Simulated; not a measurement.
# Charge state −1 of V_N in AlN (F-43m), part 2 of 2

Wanted: the geometry of V_N at charge −1 in AlN (F-43m), and the states that it brings. We take a cell of 96 host atoms with 1 N taken out.

Plane-wave PAW DFT, r2SCAN; relaxation and single points of a defect supercell at fixed charge in a uniform background.

So far: Starting point; Relaxing the atoms, r2SCAN.

## (3) Levels and charges at this geometry

Level of this step: plane-wave PAW DFT, r2SCAN; single point of a charged defect supercell on the structure relaxed with r2SCAN; PAW set soft_1.

The relaxed structure is kept and the sampling changed to a 2×2×2 shifted mesh. This run also reports how far each state near the gap is spread.

The sampling is now a 2×2×2 shifted mesh.

Contents of qm1.point/input.yaml:

```yaml
crystal:
  checkpoint: "../qm1.relax.run"
  host: checkpoint
total_charge: -1
basis:
  ecutwfc: 500
  xc_grid: 2
hamiltonian:
  xc: r2scan
  pseudopotentials: { kind: paw, paw: { folder: soft_1 } }
kpoints:
  mp_grid: { grid: [2, 2, 2], shift: [0.5, 0.5, 0.5] }
scf:
  occupations: { method: fermi_dirac, width: 0.01 }
  max_iter: 80
output:
  forces: true
  eigenvalues: true
  charged_corrections:
    epsilon: 4.64
    static_epsilon: 8.51
    defect_position: [0.416667, 0.5625, 0.5625]
  eigenstates: { localisation: true }
  populations: true
  band_densities: [{ bands: [v1, v1] }, { bands: [c1, c1] }]
  write_density: true
  write_potential: true
  volumetric_format: npy
checkpoint:
  read: "../qm1.relax.run"
  write: "../qm1.point.run"
  compress: false
  write_wavefunctions: false
  write_every: 100000
```

Launch:

```console
$ dft run input.yaml --threads 4 --pin off --max-ram 15073MiB --backend cpu --events-out ev --progress --plain --runs-dir out
```

Numbers of over 12 decimals in the logs are rounded to 6 here.

Output:

```text
[...]
crystal.checkpoint: the structure is that of <dir>, a `relax` run, at its step 10: its result, under r2scan at a charge of -1 e; 95 atoms read, 0 with a starting moment; crystal.structure_sha256 for this input is
[...]
Crystal: 95 atoms, lattice volume = 1001.070 Å³
Basis set: ecut = 500 eV, 25403 PW (Γ), exchange–correlation on 144×192×192 points (8 copies of the dense FFT grid, shifted against one another)
Bands: 285, of which v1, the nominal top of the filled ones, is band 190 counted from 1 (189 counted from 0)
Symmetry: 1 space group operations
[...]
k-points: 4 of 8 (time reversal used)
[...]
SCF iter   7: F=-44163.277477 eV  HF=-44163.277477 eV  |F-HF|=9.17e-10  |Δ(HF+E_count)|=   4.68e-9  Δρ=6.25e-7  dr2=4.67e-9  dr2_τ=2.73e-10  ethr=2.63e-11  ⟨swp⟩=7.0  Hψ=5208  notcnv=0
SCF 1 converged in 7 iterations: F = -44163.277477 eV  dr2 = 4.67e-9
[...]
SCF converged after 7 iterations
Free energy (F): -44163.277477 eV
[...]
Internal energy: -44163.277477 eV  (E = F + TS)
E sigma→0 (E₀):  -44163.277477 eV
Fermi energy:    10.480489 eV
[...]
--- Forces (eV/Å), atoms counted from 1 ---
  atom   1  Al     0.01860223    -0.00244104    -0.00284013
  atom   2  N     -0.01301912     0.00164523     0.00087625
  [... 19 atoms left out ...]
  atom  22  N     -0.00728776    -0.00375631    -0.00490933
  [... 23 atoms left out ...]
  atom  46  N     -0.04725071     0.00320338    -0.05921061
  [... 1 atom left out ...]
  atom  48  N      0.01192675     0.02167178    -0.01743266
  [... 4 atoms left out ...]
  atom  53  Al    -0.01836849     0.03558595     0.03593004
  atom  54  Al     0.00691521    -0.02409878     0.07287379
  atom  55  N     -0.00015173     0.04357375    -0.00373369
  [... 3 atoms left out ...]
  atom  59  N      0.01114425    -0.01939777     0.02205108
  atom  60  Al     0.00667032     0.07630296    -0.02515187
  [... 23 atoms left out ...]
  atom  84  Al     0.01570447    -0.06949340    -0.07059728
  atom  85  N     -0.02561071     0.00720766     0.00688586
  [... 10 atoms left out ...]
  max |Σ_I F_I| component: 3.91e-2 eV/Å
--- Charged-cell corrections in eV (Makov–Payne, q = -1.000 e, ε = 4.640 of the electrons, 8.510 with the ions) ---
[...]
E_corr1          = +0.441920  (monopole, q²α_M/2εL)
  F Makov-Payne    = n/a  (the rows are of the electrons' constant alone; dft place-levels tells what screens the charge)
[...]
--- Band table (eV) ---
[...]
[... further k-points left out ...]
--- Löwdin populations: 95 sites ---
  site symbol       q [e]
     0     Al      1.8956
     1      N      6.0514
  [... 19 atoms left out ...]
    21      N      6.0165
  [... 23 atoms left out ...]
    45      N      6.0590
  [... 1 atom left out ...]
    47      N      6.0182
  [... 4 atoms left out ...]
    52     Al      2.2362
    53     Al      2.2448
    54      N      6.0578
  [... 3 atoms left out ...]
    58      N      6.0182
    59     Al      2.2446
  [... 23 atoms left out ...]
    83     Al      2.2391
    84      N      6.0173
  [... 10 atoms left out ...]
  spilling = 0.008188 (of n_electrons = 380.000000)
--- Band densities, each state counted as filled ---
  window                                       electrons  max residual (eV)  cut levels
  bands: [v1, v1]                               2.000000             1.3e-9           0
  bands: [c1, c1]                               2.000000             3.9e-4           0
```

Run time: 2.5 min. Hardware: 4 threads of Arm Neoverse V2, shared host; peak memory 6.6 GiB; 10 min of CPU time.

The column dr2 measures how far the density is from self-consistency, as an energy; F and HF (Harris–Foulkes) agree once it is small.

Under r2SCAN at a 2×2×2 shifted mesh the largest force component on this structure is 0.08 eV/Å.

States next to the filling edge at the first k-point, on the run's own zero (eigenstates.tsv). The participation number counts the atoms that a state is spread over, of 95; bands count from 0.

```
spin  band  energy (eV)  occupation  participation  largest share on  share
both   184        6.421        2.00           52.3               N69   0.03
both   185        6.478        2.00           52.5               N32   0.03
both   186        6.538        2.00           54.7               N95   0.04
both   187        6.567        2.00           49.5               N22   0.04
both   188        7.046        2.00           14.0              Al53   0.13
both   189       10.134        2.00           14.2              Al84   0.13
both   190       10.767        0.00           78.8              Al53   0.03
both   191       11.461        0.00           18.0              Al53   0.13
both   192       11.561        0.00           49.0              Al54   0.06
both   193       11.736        0.00           82.6              Al84   0.03
both   194       11.764        0.00           33.1              Al54   0.09
```

Under r2SCAN at the first k-point of a 2×2×2 shifted mesh, the highest filled state is spread over 14 of 95 atoms, and the lowest empty one, 0.63 eV above it, is spread over 79 of 95 atoms.

Valence electrons by atom (Löwdin), nearest atoms first, with the excess over far atoms of the same element, which can also hold differences between inequivalent host sites (the log counts sites from 0):

| atom | distance from the centre (Å) | electrons | excess |
| --- | --- | --- | --- |
| Al53 | 1.83 | 2.236 | 0.340 |
| Al54 | 1.83 | 2.245 | 0.349 |
| Al60 | 1.85 | 2.245 | 0.348 |
| Al84 | 1.87 | 2.239 | 0.343 |
| N48 | 2.99 | 6.018 | -0.033 |
| N59 | 3.01 | 6.018 | -0.033 |
| N22 | 3.02 | 6.017 | -0.035 |
| N85 | 3.02 | 6.017 | -0.034 |

Smooth density of the highest filled band in the bc plane at fractional x = 0.417, through the centre, with atoms of N and Al within 0.45 Å of it.

Ten steps, logarithmic in the rise over the least value, from '0' (0.00 × 1e-2 Å⁻³) to '9' (7.56 × 1e-2 Å⁻³), each cell a mean:
```
00000000000000023433110000000000000
00000000000000024565310000000000000
11000000000000002467531000000000000
01100000000100001257631000000000000
00221000001110012479963100000000000
00111000000000111247885321000000000
00000000000000012244432111100000000
00001222100001111468876521220000000
00111234423312343258998751453011000
33331245676862567635799873697444311
35453234677995479985368874599776542
22222112343586368998624653257556653
21000000010133236899862222122213443
10000000000001112467764201110000122
00000000000000012455333200010000000
12200000000000002589851000001100000
01110000000000000148863100011000000
00010000000000000246762000000000000
00000000000000000135664210000000000
00000000000000000013444310000000000
00000000000000000122222210000000000
00110000011000000124421100021000000
02210000000220000134421000011110000
00100000000110011123420000000011000
```
Columns run along b (12.4 Å), rows up along c (12.4 Å). Atoms in or near the plane, at fractional coordinates: N at (0.06, 0.06), N at (0.06, 0.31), N at (0.06, 0.56), N at (0.06, 0.81), N at (0.31, 0.06), N at (0.31, 0.31), N at (0.31, 0.56), N at (0.32, 0.81), N at (0.56, 0.06), N at (0.56, 0.31), Al at (0.49, 0.49), N at (0.56, 0.82), N at (0.81, 0.06), N at (0.81, 0.32) and more.

Smooth density of the lowest empty band in the bc plane at fractional x = 0.417, through the centre, with atoms of N and Al within 0.45 Å of it.

Ten steps, logarithmic in the rise over the least value, from '0' (0.02 × 1e-2 Å⁻³) to '9' (1.54 × 1e-2 Å⁻³), each cell a mean:
```
54102455543211356653013343333212455
43102455554322245665323333322222234
33202344433222223456543322232122222
24422333224652013567764310366521221
35553233247996113589975431267751123
33443233335886345557874333334552233
31112334432233357775444444431012333
20123444433234567887777654333222343
32223444445445677777788764355443333
46542344567864577776678764588754310
35663124568985467876667875599765542
44553234566764467787777887567755665
53111344554432467777777787644333566
43101234432222356666677665431112345
22111222233112223444455542565212222
24442210157641122478854321799632221
24553222146773124578874321588643333
32443234334553234566654333344323554
31123334442001344544544444432234565
30123333333212344422344443333334555
31123333222222222222234432222223343
35543332344432100356532321244311001
35553001135542122356652001255432222
43443223333331245444443222334333455
```
Columns run along b (12.4 Å), rows up along c (12.4 Å). Atoms in or near the plane, at fractional coordinates: N at (0.06, 0.06), N at (0.06, 0.31), N at (0.06, 0.56), N at (0.06, 0.81), N at (0.31, 0.06), N at (0.31, 0.31), N at (0.31, 0.56), N at (0.32, 0.81), N at (0.56, 0.06), N at (0.56, 0.31), Al at (0.49, 0.49), N at (0.56, 0.82), N at (0.81, 0.06), N at (0.81, 0.32) and more.

Valence density in the bc plane at fractional x = 0.417, through the centre, with atoms of N and Al within 0.45 Å of it. It is the smooth field of the valence electrons, not physical close to the nuclei.

Values in e/Å³, 13 rows by 16 columns, each cell a mean:
```
0.2 0.3 0.2 0.2 0.2 0.3 0.2 0.2 0.2 0.3 0.2 0.2 0.2 0.3 0.2 0.2
1.3 0.8 0.1 0.2 1.0 0.7 0.1 0.3 1.4 0.9 0.1 0.3 1.3 0.7 0.1 0.3
1.8 2.7 0.6 0.2 1.6 2.8 0.7 0.2 1.7 2.6 0.6 0.3 1.8 2.7 0.6 0.3
0.3 0.6 0.4 0.2 0.3 0.7 0.5 0.2 0.2 0.5 0.4 0.2 0.3 0.6 0.4 0.2
0.8 0.4 0.1 0.3 0.8 0.4 0.1 0.1 0.2 0.2 0.1 0.3 0.8 0.4 0.1 0.3
2.1 2.5 0.5 0.4 2.3 2.4 0.4 0.2 0.2 0.2 0.2 0.3 1.9 2.6 0.5 0.3
0.5 1.1 0.5 0.2 0.5 1.1 0.5 0.1 0.2 0.2 0.1 0.1 0.4 1.1 0.6 0.2
0.5 0.2 0.1 0.2 0.5 0.2 0.1 0.2 0.4 0.2 0.1 0.3 0.5 0.2 0.1 0.2
2.1 1.9 0.3 0.3 2.1 1.9 0.3 0.3 2.0 1.8 0.3 0.4 2.3 2.0 0.3 0.3
0.8 1.8 0.7 0.2 0.8 1.8 0.7 0.2 0.9 2.0 0.7 0.2 0.8 1.4 0.5 0.2
0.3 0.2 0.2 0.2 0.3 0.2 0.2 0.2 0.3 0.2 0.2 0.2 0.3 0.2 0.1 0.2
1.7 1.3 0.2 0.3 1.8 1.3 0.2 0.3 1.8 1.3 0.2 0.3 1.7 1.3 0.2 0.3
1.3 2.4 0.7 0.2 1.3 2.4 0.7 0.2 1.3 2.4 0.7 0.2 1.3 2.4 0.7 0.2
```
Columns run along b (12.4 Å), rows up along c (12.4 Å). Atoms in or near the plane, at fractional coordinates: N at (0.06, 0.06), N at (0.06, 0.31), N at (0.06, 0.56), N at (0.06, 0.81), N at (0.31, 0.06), N at (0.31, 0.31), N at (0.31, 0.56), N at (0.32, 0.81), N at (0.56, 0.06), N at (0.56, 0.31), Al at (0.49, 0.49), N at (0.56, 0.82), N at (0.81, 0.06), N at (0.81, 0.32) and more.

From the caveats of place-levels on the r2SCAN run of this state at a 2×2×2 shifted mesh, each cut to its opening words:

- charge −1: it parts from the run at its places by a charge that spreads by about 1.4 Å along one vector (1.3 Å or more is wide), by its potential at epsilon 4.64, taken [...]

## (4) Summary of results

| Quantity | Value |
| --- | --- |
| charge | −1 |
| total moment | none, the run has no spin polarisation |
| energy over the lowest state of this charge, uncorrected | 0.08 eV |
| energy gained in the first finished relaxation of this state as set up | 3.14 eV, from the randomly displaced start |
| largest displacement from the ideal sites | 0.20 Å |
| atoms nearest to the centre | Al 1.83, Al 1.83, Al 1.85, Al 1.87, N 2.99, N 3.01, N 3.02, N 3.02 Å |
| highest filled state at the first k-point | spread over 14 of 95 atoms |
| lowest empty state at the first k-point | 0.63 eV above it, spread over 79 of 95 atoms |

What this shows: At charge −1 the cell relaxes by 3.14 eV from its start (a figure that depends in part on that start) in its first finished relaxation; after the last one (r2SCAN) atoms stand up to 0.20 Å from the ideal sites; at the first k-point the highest filled state is spread over 14 of 95 atoms and the lowest empty one lies 0.63 eV above it. place-levels (r2SCAN) holds charge −1 at 2 μB (lowest) and 0 μB (0.08 eV over the lowest), and puts (0/−1) at 4.19 eV above the valence top, with a gap of 3.93 eV. Another run of this charge, with another spin or start, lies 0.08 eV lower under r2SCAN at a 2×2×2 shifted mesh, a margin that sampling or further relaxation can turn. The energy fell by 3.138 eV from the randomly displaced start; against the sites as typed, Al54 ends farthest off, by 0.20 Å, once the mean shift is taken out. Limits: r2SCAN makes the gap too small and tends to spread out bound carriers.

[Logs are printed without paths, hosts, clocks, repeated set-up lines and the standing remarks that a program may print on its own settings, such as how far it seeks lower states.]

[Hosts, paths, dates, database ids (printed as entryN), source tags and the programs' standing remarks are cut or masked in the printed files.]

[A defect's name tells the site on which it was built; relaxed atoms can leave that site.]

[For some hosts the program warned that the k-mesh of the response run may be too coarse for force constants and the static dielectric constant; such warnings are not shown here.]
